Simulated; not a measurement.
**A breaking trace: apex to apex contact, between Au (111) faces with pyramids**

Wanted: the geometry, energy and conductance at each step of a pull.

The experiment to be reproduced. At 4.2 K the conductance histogram of gold contacts is dominated by one sharp peak at 1 G0 (Thijssen et al., Phys. Rev. Lett. (2006), arXiv:cond-mat/0509376).

Method: DFT PBE, plane waves, PAW; relaxation of a junction, electrodes held but for their tips, in the first sound run; inputs show where later runs differ.

### 1. Starting point

The cell holds 62 atoms: 62 Au. Cell: a = 8.825 Å, b = 8.825 Å, c = 22.927 Å, α = 90.0°, β = 90.0°, γ = 60.0°. Regions: lower lead, 31 atoms (31 Au); upper lead, 31 atoms (31 Au). The structure is stacked along c, and the current runs across the ab planes.

### 2. Relaxing the junction, displacement -1 Å

The electrodes' tips relax, while 54 atoms stay at the lead's spacing, so that the ends still repeat as a lead. A lower cutoff serves here, since only the geometry is wanted. The trace starts at a displacement of -1.0 Å from the geometry as built.

input.yaml reads:

```yaml
crystal:
  lattice:
    - [8.8246926292, 0.0, 0.0]
    - [4.4123463146, 7.6424079975, 0.0]
    - [0.0, 0.0, 22.9271530704]
  atoms:
    - { symbol: Au, position: [0.722222222, 0.722222222, 0.0] }
    - { symbol: Au, position: [0.722222222, 0.055555556, 0.0] }
    - { symbol: Au, position: [0.722222222, 0.388888889, 0.0] }
    - { symbol: Au, position: [0.055555556, 0.722222222, 0.0] }
    - { symbol: Au, position: [0.055555556, 0.055555556, 0.0] }
    - { symbol: Au, position: [0.055555556, 0.388888889, 0.0] }
    - { symbol: Au, position: [0.388888889, 0.722222222, 0.0] }
    - { symbol: Au, position: [0.388888889, 0.055555556, 0.0] }
    - { symbol: Au, position: [0.388888889, 0.388888889, 0.0] }
    - { symbol: Au, position: [0.833333333, 0.833333333, 0.104756884] }
    - { symbol: Au, position: [0.833333333, 0.166666667, 0.104756884] }
    - { symbol: Au, position: [0.833333333, 0.5, 0.104756884] }
    - { symbol: Au, position: [0.166666667, 0.833333333, 0.104756884] }
    - { symbol: Au, position: [0.166666667, 0.166666667, 0.104756884] }
    - { symbol: Au, position: [0.166666667, 0.5, 0.104756884] }
    - { symbol: Au, position: [0.5, 0.833333333, 0.104756884] }
    - { symbol: Au, position: [0.5, 0.166666667, 0.104756884] }
    - { symbol: Au, position: [0.5, 0.5, 0.104756884] }
    - { symbol: Au, position: [0.944444444, 0.944444444, 0.209513768] }
    - { symbol: Au, position: [0.944444444, 0.277777778, 0.209513768] }
    - { symbol: Au, position: [0.944444444, 0.611111111, 0.209513768] }
    - { symbol: Au, position: [0.277777778, 0.944444444, 0.209513768] }
    - { symbol: Au, position: [0.277777778, 0.277777778, 0.209513768] }
    - { symbol: Au, position: [0.277777778, 0.611111111, 0.209513768] }
    - { symbol: Au, position: [0.611111111, 0.944444444, 0.209513768] }
    - { symbol: Au, position: [0.611111111, 0.277777778, 0.209513768] }
    - { symbol: Au, position: [0.611111111, 0.611111111, 0.209513768] }
    - { symbol: Au, position: [0.388888889, 0.388888889, 0.314270652] }
    - { symbol: Au, position: [0.722222222, 0.388888889, 0.314270652] }
    - { symbol: Au, position: [0.388888889, 0.722222222, 0.314270652] }
    - { symbol: Au, position: [0.5, 0.5, 0.397155754] }
    - { symbol: Au, position: [0.5, 0.5, 0.498087362] }
    - { symbol: Au, position: [0.611111111, 0.611111111, 0.580972463] }
    - { symbol: Au, position: [0.277777778, 0.611111111, 0.580972463] }
    - { symbol: Au, position: [0.611111111, 0.277777778, 0.580972463] }
    - { symbol: Au, position: [0.388888889, 0.388888889, 0.685729348] }
    - { symbol: Au, position: [0.388888889, 0.722222222, 0.685729348] }
    - { symbol: Au, position: [0.388888889, 0.055555556, 0.685729348] }
    - { symbol: Au, position: [0.722222222, 0.388888889, 0.685729348] }
    - { symbol: Au, position: [0.722222222, 0.722222222, 0.685729348] }
    - { symbol: Au, position: [0.722222222, 0.055555556, 0.685729348] }
    - { symbol: Au, position: [0.055555556, 0.388888889, 0.685729348] }
    - { symbol: Au, position: [0.055555556, 0.722222222, 0.685729348] }
    - { symbol: Au, position: [0.055555556, 0.055555556, 0.685729348] }
    - { symbol: Au, position: [0.5, 0.5, 0.790486232] }
    - { symbol: Au, position: [0.5, 0.833333333, 0.790486232] }
    - { symbol: Au, position: [0.5, 0.166666667, 0.790486232] }
    - { symbol: Au, position: [0.833333333, 0.5, 0.790486232] }
    - { symbol: Au, position: [0.833333333, 0.833333333, 0.790486232] }
    - { symbol: Au, position: [0.833333333, 0.166666667, 0.790486232] }
    - { symbol: Au, position: [0.166666667, 0.5, 0.790486232] }
    - { symbol: Au, position: [0.166666667, 0.833333333, 0.790486232] }
    - { symbol: Au, position: [0.166666667, 0.166666667, 0.790486232] }
    - { symbol: Au, position: [0.611111111, 0.611111111, 0.895243116] }
    - { symbol: Au, position: [0.611111111, 0.944444444, 0.895243116] }
    - { symbol: Au, position: [0.611111111, 0.277777778, 0.895243116] }
    - { symbol: Au, position: [0.944444444, 0.611111111, 0.895243116] }
    - { symbol: Au, position: [0.944444444, 0.944444444, 0.895243116] }
    - { symbol: Au, position: [0.944444444, 0.277777778, 0.895243116] }
    - { symbol: Au, position: [0.277777778, 0.611111111, 0.895243116] }
    - { symbol: Au, position: [0.277777778, 0.944444444, 0.895243116] }
    - { symbol: Au, position: [0.277777778, 0.277777778, 0.895243116] }
kpoints:
  mp_grid: { grid: [2, 2, 1] }
scf:
  occupations: { method: fermi_dirac, width: 0.1 }
hamiltonian:
  xc: pbe
relax:
  constraints:
    - { sites: [0, 1, 2, 3, 4, 5, 6, 7, 8, 9, 10, 11, 12, 13, 14, 15, 16, 17, 18, 19, 20, 21, 22, 23, 24, 25, 26, 35, 36, 37, 38, 39, 40, 41, 42, 43, 44, 45, 46, 47, 48, 49, 50, 51, 52, 53, 54, 55, 56, 57, 58, 59, 60, 61] }
  f_tol: 0.06
  max_steps: 35
basis:
  ecutwfc: "350 eV"
```

Started as:

```console
$ dft run input.yaml --threads 8 --pin off --max-ram 20480MiB --backend cpu --events-out ev --progress --plain --runs-dir out
```

Numbers of over 12 decimals in the logs are rounded to 6 here.

Log:

```text
Warning: basis.ecutwfc = 350 eV is below the records' recommended 420 eV, and the density's cutoff is lower with it unless basis.ecutrho_ratio is high enough to keep the records' density cutoff: compare with a run at a higher cutoff
Engine: dft, aarch64-unknown-linux-gnu
Pseudopotentials: kind: paw
Pseudopotential: Au, paw, valence charge 19, recommended cutoff 420 eV (normal), Au.paw
Functional definition: PBE
  parameter kappa = 0.804
  parameter beta = 0.066725
  exchange = pbe_x(kappa = kappa, mu = beta*pi^2/3)
  correlation = pbe_c(beta = beta)
Crystal: 62 atoms, lattice volume = 1546.251 Å³
Basis set: ecut = 350 eV, 23019 PW (Γ), exchange–correlation on 108×108×288 points (8 copies of the dense FFT grid, shifted against one another)
Bands: 707, of which v1, the nominal top of the filled ones, is band 589 counted from 1 (588 counted from 0)
Symmetry: 12 space group operations
Space group: P-3m1 (ITA 164), of the structure as read, at distance tolerance 1.2e-4 Å
k-points: 2 of 4
Non-local potential: Au, projectors of the file, l = 0: 3, l = 1: 2, l = 2: 2, l = 3: 1
PAW form: soft (Blöchl's): semilocal exchange-correlation on the pseudo side does not see the compensation charge
PAW one-centre angular grid: Au, 590 points (default); XC on 64 Gauss nodes
Initial density: superposition of atomic densities (neutral atoms: chi_scale 0, normalization atom), corrected by the library's trained network
Initial wavefunctions: pseudopotential atomic-orbital guess
Functional: x = pbe(κ = 0.804, μ = 0.219515), c = pbe(β = 0.066725)
SCF iter   1: F=—  HF=-815246.116436 eV  |F-HF|=—  |Δ(HF+E_count)|=         —  Δρ=4.64e-3  dr2=1.08e1  ethr=1.77e-3  ⟨swp⟩=6.0  Hψ=5279  notcnv=0  defer=53
preconditioner: auto → LDOS  [metal: Δε(μ)=0.033 eV  Ē_g=9.165 eV  σ=0.100 eV  W_gap=0.08  n_scr=486 (ndim 8)  ℏωp=24.7 eV  f_vac=0.243  D(μ)=34.71/eV (n_scr^D=212)  β→1.0]
SCF iter   2: F=—  HF=-815245.818953 eV  |F-HF|=—  |Δ(HF+E_count)|=   2.97e-1  Δρ=1.88e-3  dr2=8.90e-2  ethr=9.13e-4  ⟨swp⟩=2.0  Hψ=1638  notcnv=0  defer=157
SCF iter   3: F=—  HF=-815245.825602 eV  |F-HF|=—  |Δ(HF+E_count)|=   6.65e-3  Δρ=1.49e-3  dr2=8.66e-2  ethr=7.55e-6  ⟨swp⟩=2.0  Hψ=2469  notcnv=0  defer=157
SCF iter   4: F=—  HF=-815245.810712 eV  |F-HF|=—  |Δ(HF+E_count)|=   1.49e-2  Δρ=3.40e-4  dr2=2.94e-3  ethr=7.35e-6  ⟨swp⟩=2.0  Hψ=2385  notcnv=0  defer=157
SCF iter   5: F=—  HF=-815245.810000 eV  |F-HF|=—  |Δ(HF+E_count)|=   7.12e-4  Δρ=5.98e-5  dr2=1.59e-4  ethr=2.50e-7  ⟨swp⟩=2.5  Hψ=2469  notcnv=0  defer=153
SCF iter   6: F=-815245.809942 eV  HF=-815245.809974 eV  |F-HF|=3.27e-5  |Δ(HF+E_count)|=   2.53e-5  Δρ=2.75e-5  dr2=3.72e-5  ethr=7.64e-9  ⟨swp⟩=3.0  Hψ=4855  notcnv=0
SCF 1 converged in 6 iterations: F = -815245.809942 eV  dr2 = 3.72e-5
  greatest PAW one-centre occupation: 1.001 electrons in one spin orbital (limit 2), on the Au atom at site 42 (counted from 0), in its partial waves of l = 0
relax step   1: F+E_penalty+E_count = -815245.80994182 eV  Δ(F+E_penalty+E_count) = +0.000e0 eV  max|allowed force component| = 1.736e0 eV/Å  Δτ_max = 0.0000 Å  (6 SCF iters, dr2 threshold 9.00e-5 eV, accepted)
Initial density: handed on by an earlier stage of this run
Initial wavefunctions: those handed on with the density
iter 1 solved again at ethr=2.61e-5 eV; its pass at ethr=3.10e-3 eV (dr2=3.07e-1 eV) is discarded
SCF iter   1: F=—  HF=-815247.306184 eV  |F-HF|=—  |Δ(HF+E_count)|=         —  Δρ=4.81e-3  dr2=2.28e-1  ethr=2.61e-5  ⟨swp⟩=2.0  Hψ=5364  notcnv=0  defer=157
preconditioner: auto → LDOS  [metal: Δε(μ)=0.078 eV  Ē_g=9.227 eV  σ=0.100 eV  W_gap=0.19  n_scr=486 (ndim 8)  ℏωp=24.7 eV  f_vac=0.246  D(μ)=31.54/eV (n_scr^D=188)  β→1.0]
SCF iter   2: F=—  HF=-815247.286254 eV  |F-HF|=—  |Δ(HF+E_count)|=   1.99e-2  Δρ=1.91e-3  dr2=8.41e-2  ethr=1.94e-5  ⟨swp⟩=2.5  Hψ=2339  notcnv=0  defer=157
SCF iter   3: F=—  HF=-815247.274079 eV  |F-HF|=—  |Δ(HF+E_count)|=   1.22e-2  Δρ=7.03e-4  dr2=1.19e-2  ethr=7.14e-6  ⟨swp⟩=2.0  Hψ=2329  notcnv=0  defer=157
SCF iter   4: F=—  HF=-815247.271042 eV  |F-HF|=—  |Δ(HF+E_count)|=   3.04e-3  Δρ=1.17e-4  dr2=2.37e-4  ethr=1.01e-6  ⟨swp⟩=2.0  Hψ=2415  notcnv=0  defer=158
SCF iter   5: F=-815247.270973 eV  HF=-815247.270998 eV  |F-HF|=2.53e-5  |Δ(HF+E_count)|=   4.33e-5  Δρ=3.07e-5  dr2=3.38e-5  ethr=8.49e-9  ⟨swp⟩=3.0  Hψ=6263  notcnv=0
SCF 2 converged in 5 iterations: F = -815247.270973 eV  dr2 = 3.38e-5
relax step   2: F+E_penalty+E_count = -815247.27097302 eV  Δ(F+E_penalty+E_count) = -1.461e0 eV  max|allowed force component| = 3.125e-1 eV/Å  Δτ_max = 0.1950 Å  (5 SCF iters, dr2 threshold 1.00e-4 eV, accepted)
SCF iter   1: F=—  HF=-815247.310326 eV  |F-HF|=—  |Δ(HF+E_count)|=         —  Δρ=1.05e-3  dr2=2.29e-2  ethr=7.63e-6  ⟨swp⟩=5.5  Hψ=3311  notcnv=0  defer=169
preconditioner: auto → LDOS  [metal: Δε(μ)=0.081 eV  Ē_g=9.242 eV  σ=0.100 eV  W_gap=0.20  n_scr=486 (ndim 8)  ℏωp=24.7 eV  f_vac=0.247  D(μ)=31.49/eV (n_scr^D=188)  β→1.0]
SCF iter   2: F=—  HF=-815247.309038 eV  |F-HF|=—  |Δ(HF+E_count)|=   1.29e-3  Δρ=6.10e-4  dr2=9.26e-3  ethr=1.95e-6  ⟨swp⟩=2.0  Hψ=2400  notcnv=0  defer=169
SCF iter   3: F=—  HF=-815247.306925 eV  |F-HF|=—  |Δ(HF+E_count)|=   2.11e-3  Δρ=1.79e-4  dr2=1.01e-3  ethr=7.86e-7  ⟨swp⟩=2.0  Hψ=2325  notcnv=0  defer=169
SCF iter   4: F=—  HF=-815247.310584 eV  |F-HF|=—  |Δ(HF+E_count)|=   3.66e-3  Δρ=4.10e-5  dr2=4.34e-5  ethr=8.55e-8  ⟨swp⟩=3.0  Hψ=2025  notcnv=0  defer=169
SCF iter   5: F=-815247.310571 eV  HF=-815247.310575 eV  |F-HF|=3.74e-6  |Δ(HF+E_count)|=   9.05e-6  Δρ=9.31e-6  dr2=4.54e-6  ethr=5.18e-10  ⟨swp⟩=5.0  Hψ=4657  notcnv=0
SCF 3 converged in 5 iterations: F = -815247.310571 eV  dr2 = 4.54e-6
relax step   3: F+E_penalty+E_count = -815247.31057083 eV  Δ(F+E_penalty+E_count) = -3.960e-2 eV  max|allowed force component| = 3.371e-2 eV/Å  Δτ_max = 0.0388 Å  (5 SCF iters, dr2 threshold 6.10e-6 eV, accepted)
iter 1 solved again at ethr=3.85e-10 eV; its pass at ethr=3.10e-3 eV (dr2=4.54e-6 eV) is discarded
SCF iter   1: F=—  HF=-815247.310424 eV  |F-HF|=—  |Δ(HF+E_count)|=         —  Δρ=9.28e-6  dr2=4.56e-6  ethr=3.85e-10  ⟨swp⟩=2.0  Hψ=3480  notcnv=0  defer=169
preconditioner: auto → LDOS  [metal: Δε(μ)=0.080 eV  Ē_g=9.242 eV  σ=0.100 eV  W_gap=0.20  n_scr=486 (ndim 8)  ℏωp=24.7 eV  f_vac=0.247  D(μ)=31.62/eV (n_scr^D=188)  β→1.0]
SCF iter   2: F=—  HF=-815247.310575 eV  |F-HF|=—  |Δ(HF+E_count)|=   1.51e-4  Δρ=9.00e-6  dr2=3.18e-6  ethr=3.85e-10  ⟨swp⟩=3.0  Hψ=2031  notcnv=0  defer=169
SCF iter   3: F=—  HF=-815247.310574 eV  |F-HF|=—  |Δ(HF+E_count)|=   7.58e-7  Δρ=2.71e-6  dr2=4.38e-7  ethr=2.70e-10  ⟨swp⟩=3.0  Hψ=2027  notcnv=0  defer=169
SCF iter   4: F=-815247.310574 eV  HF=-815247.310574 eV  |F-HF|=1.85e-8  |Δ(HF+E_count)|=   5.06e-8  Δρ=6.26e-7  dr2=2.29e-8  ethr=8.49e-12  ⟨swp⟩=3.0  Hψ=4906  notcnv=0
SCF 4 converged in 4 iterations: F = -815247.310574 eV  dr2 = 2.29e-8
  greatest PAW one-centre occupation: 1.001 electrons in one spin orbital (limit 2), on the Au atom at site 21 (counted from 0), in its partial waves of l = 0
relax step   4: F+E_penalty+E_count = -815247.31057423 eV  Δ(F+E_penalty+E_count) = -3.405e-6 eV  max|allowed force component| = 3.386e-2 eV/Å  Δτ_max = 0.0000 Å  (4 SCF iters, accepted)
SCF converged after 4 iterations
Free energy (F): -815247.310574 eV
Harris-Foulkes:  -815247.310574 eV  (|F-HF|=1.85e-8)
Internal energy: -815246.311044 eV  (E = F + TS)
E sigma→0 (E₀):  -815246.810809 eV
Entropy (-TS):   -0.999531 eV (-16.121 meV/atom)
Fermi energy:    12.387666 eV
--- Per-component energies (eV) ---
  E_band       = -22110.975364
  E_kinetic    = 37467.434294
  E_local      = -613131.632597  (includes V_loc(G=0)·N_el)
  E_nonlocal   = 4601.100345
  E_hartree    = 294197.178382
  E_xc         = -14102.595662
  E_vxc        = -17015.746986  (∫ρ·V_xc dr)
  E_paw        = -601819.249997  (= ΣΔE_a)
  E_vpaw       = -22426.637651  (= ΣTr[D̂ρ^β])
  E_aug_tail   = 0.215095  (compensation charges beyond the density's cutoff)
  E_ewald      = 77541.239097
  E_smearing   = -0.999531  (= −TS)
  E_closure    = 0.000000  (closes the sum)
  Σ components = -815247.310574   (vs F -815247.310574, Δ=0.00e0)
--- Forces (eV/Å), atoms counted from 1 ---
  atom   1  Au     0.01658735     0.00957671     0.01053211
  atom   2  Au     0.00000000    -0.01915342     0.01053211
  atom   3  Au     0.04146213    -0.02393817     0.03501726
  atom   4  Au    -0.01658735     0.00957671     0.01053211
  atom   5  Au     0.01493173     0.00862084     0.01418238
  atom   6  Au     0.00000000    -0.01724168     0.01418238
  atom   7  Au     0.00000000     0.04787635     0.03501726
  atom   8  Au    -0.01493173     0.00862084     0.01418238
  atom   9  Au    -0.04146213    -0.02393817     0.03501726
  atom  10  Au    -0.00000000    -0.00000000    -0.11337584
  atom  11  Au    -0.04464027     0.02847115    -0.16661072
  atom  12  Au    -0.04697687     0.02442404    -0.16661072
  atom  13  Au     0.00233660    -0.05289518    -0.16661072
  atom  14  Au     0.00000000     0.00000000     0.09492787
  atom  15  Au     0.04697687     0.02442404    -0.16661072
  atom  16  Au    -0.00233660    -0.05289518    -0.16661072
  atom  17  Au     0.04464027     0.02847115    -0.16661072
  atom  18  Au     0.00000000     0.00000000    -0.26940735
  atom  19  Au    -0.07719033    -0.04456586     0.03532243
  atom  20  Au     0.34520127    -0.19930205     0.10887649
  atom  21  Au     0.00000000     0.08913172     0.03532243
  atom  22  Au    -0.00000000     0.39860409     0.10887649
  atom  23  Au    -0.34520127    -0.19930205     0.10887649
  atom  24  Au    -0.55453595     0.32016148    -0.24690509
  atom  25  Au     0.07719033    -0.04456586     0.03532243
  atom  26  Au    -0.00000000    -0.64032296    -0.24690509
  atom  27  Au     0.55453595     0.32016148    -0.24690509
  atom  28  Au    -0.02932410    -0.01693027    -0.00575007
  atom  29  Au     0.02932410    -0.01693027    -0.00575007
  atom  30  Au    -0.00000000     0.03386055    -0.00575007
  atom  31  Au    -0.00000000     0.00000000     0.01175626
  atom  32  Au    -0.00000000    -0.00000000    -0.01175626
  atom  33  Au     0.02932410     0.01693027     0.00575007
  atom  34  Au    -0.02932410     0.01693027     0.00575007
  atom  35  Au    -0.00000000    -0.03386055     0.00575007
  atom  36  Au    -0.55453595    -0.32016148     0.24690509
  atom  37  Au     0.00000000     0.64032296     0.24690509
  atom  38  Au    -0.07719033     0.04456586    -0.03532243
  atom  39  Au     0.55453595    -0.32016148     0.24690509
  atom  40  Au     0.34520127     0.19930205    -0.10887649
[...]
atom  51  Au     0.04697687    -0.02442404     0.16661072
  atom  52  Au     0.04464027    -0.02847115     0.16661072
  atom  53  Au    -0.00000000     0.00000000     0.11337584
  atom  54  Au     0.04146213     0.02393817    -0.03501726
  atom  55  Au     0.01493173    -0.00862084    -0.01418238
  atom  56  Au     0.00000000    -0.04787635    -0.03501726
  atom  57  Au    -0.00000000     0.01724168    -0.01418238
  atom  58  Au    -0.01493173    -0.00862084    -0.01418238
  atom  59  Au     0.01658735    -0.00957671    -0.01053211
  atom  60  Au    -0.04146213     0.02393817    -0.03501726
  atom  61  Au     0.00000000     0.01915342    -0.01053211
  atom  62  Au    -0.01658735    -0.00957671    -0.01053211
  max |Σ_I F_I| component: 1.25e-16 eV/Å
--- Relaxed structure (4 steps of the walk, 4 accepted, 0 SCFs on fresh bases) ---
  F+E_penalty+E_count = -815247.31057423 eV   max|allowed force component| = 3.386e-2 eV/Å
  atoms:
    - { symbol: Au, position: [0.722222, 0.722222, -4.838708108025461e-11] }
    - { symbol: Au, position: [0.722222222, 0.055556, -4.838708108025461e-11] }
    - { symbol: Au, position: [0.722222, 0.388889, -4.838708108025461e-11] }
    - { symbol: Au, position: [0.055556, 0.722222, -4.838708108025461e-11] }
    - { symbol: Au, position: [0.055556, 0.055556, -4.838708108025461e-11] }
    - { symbol: Au, position: [0.055556, 0.388889, -4.838708108025461e-11] }
    - { symbol: Au, position: [0.388889, 0.722222, -4.838708108025461e-11] }
    - { symbol: Au, position: [0.388889, 0.055556, -4.838708108025461e-11] }
    - { symbol: Au, position: [0.388889, 0.388889, -4.838708108025461e-11] }
    - { symbol: Au, position: [0.833333, 0.833333, 0.104757] }
    - { symbol: Au, position: [0.833333, 0.166666667, 0.104757] }
    - { symbol: Au, position: [0.833333, 0.500000, 0.104757] }
    - { symbol: Au, position: [0.166667, 0.833333333, 0.104757] }
    - { symbol: Au, position: [0.166667, 0.166667, 0.104757] }
    - { symbol: Au, position: [0.166667, 0.500000, 0.104757] }
    - { symbol: Au, position: [0.5, 0.833333333, 0.104757] }
    - { symbol: Au, position: [0.5, 0.166666667, 0.104757] }
    - { symbol: Au, position: [0.500000, 0.500000, 0.104757] }
    - { symbol: Au, position: [0.944444, 0.944444, 0.209514] }
    - { symbol: Au, position: [0.944444, 0.277778, 0.209514] }
    - { symbol: Au, position: [0.944444, 0.611111, 0.209514] }
    - { symbol: Au, position: [0.277778, 0.944444, 0.209514] }
    - { symbol: Au, position: [0.277778, 0.277778, 0.209514] }
    - { symbol: Au, position: [0.277778, 0.611111111, 0.209514] }
    - { symbol: Au, position: [0.611111, 0.944444, 0.209514] }
    - { symbol: Au, position: [0.611111, 0.277778, 0.209514] }
    - { symbol: Au, position: [0.611111, 0.611111111, 0.209514] }
    - { symbol: Au, position: [0.385432, 0.385432, 0.304500] }
    - { symbol: Au, position: [0.729137, 0.385432, 0.304500] }
    - { symbol: Au, position: [0.385432, 0.729137, 0.304500] }
    - { symbol: Au, position: [0.500000, 0.500000, 0.392401] }
    - { symbol: Au, position: [0.500000, 0.500000, 0.502842] }
    - { symbol: Au, position: [0.614568, 0.614568, 0.590743] }
    - { symbol: Au, position: [0.270863, 0.614568, 0.590743] }
    - { symbol: Au, position: [0.614568, 0.270863, 0.590743] }
    - { symbol: Au, position: [0.388889, 0.388889, 0.685729] }
    - { symbol: Au, position: [0.388889, 0.722222, 0.685729] }
    - { symbol: Au, position: [0.388889, 0.055556, 0.685729] }
    - { symbol: Au, position: [0.722222, 0.388889, 0.685729] }
    - { symbol: Au, position: [0.722222, 0.722222, 0.685729] }
[...]
- { symbol: Au, position: [0.166667, 0.500000, 0.790486] }
    - { symbol: Au, position: [0.166667, 0.833333333, 0.790486] }
    - { symbol: Au, position: [0.166667, 0.166667, 0.790486] }
    - { symbol: Au, position: [0.611111, 0.611111111, 0.895243] }
    - { symbol: Au, position: [0.611111, 0.944444, 0.895243] }
    - { symbol: Au, position: [0.611111, 0.277778, 0.895243] }
    - { symbol: Au, position: [0.944444, 0.611111, 0.895243] }
    - { symbol: Au, position: [0.944444, 0.944444, 0.895243] }
    - { symbol: Au, position: [0.944444, 0.277778, 0.895243] }
    - { symbol: Au, position: [0.277778, 0.611111111, 0.895243] }
    - { symbol: Au, position: [0.277778, 0.944444, 0.895243] }
    - { symbol: Au, position: [0.277778, 0.277778, 0.895243] }
```

It took 67 s on 8 threads of Arm Neoverse V2, shared host; peak memory 5.8 GiB; 8.6 min of CPU time.

Relaxation path:

| step | energy less that of the first step (eV) | largest force component (eV/Å) |
| --- | --- | --- |
| 1 | 0.0000 | 1.7358 |
| 2 | -1.4610 | 0.3125 |
| 3 | -1.5006 | 0.0337 |
| 4 | -1.5006 | 0.0339 |

Forces are held to the 12 operations that the run works with; a distortion that breaks them can't arise in this run.

The atoms that moved most (Å):

| atom | dx | dy | dz | length |
| --- | --- | --- | --- | --- |
| Au33 | 0.046 | 0.026 | 0.224 | 0.230 |
| Au35 | 0.000 | -0.053 | 0.224 | 0.230 |
| Au34 | -0.046 | 0.026 | 0.224 | 0.230 |
| Au29 | 0.046 | -0.026 | -0.224 | 0.230 |
| Au30 | 0.000 | 0.053 | -0.224 | 0.230 |
| Au28 | -0.046 | -0.026 | -0.224 | 0.230 |
| Au31 | 0.000 | 0.000 | -0.109 | 0.109 |
| Au32 | 0.000 | 0.000 | 0.109 | 0.109 |

This step gave:

- energy at zero smearing: -815246.8108 eV

The largest force component on a free atom ends at 0.034 eV/Å, under the limit of 0.06. 

[end of part 1 of 6]

[Logs are printed without paths, hosts, clocks, repeated set-up lines and the standing remarks that a program may print on its own settings, such as how far it seeks lower states.]

[Hosts, paths, dates, database ids (printed as entryN), source tags and the programs' standing remarks are cut or masked in the printed files.]
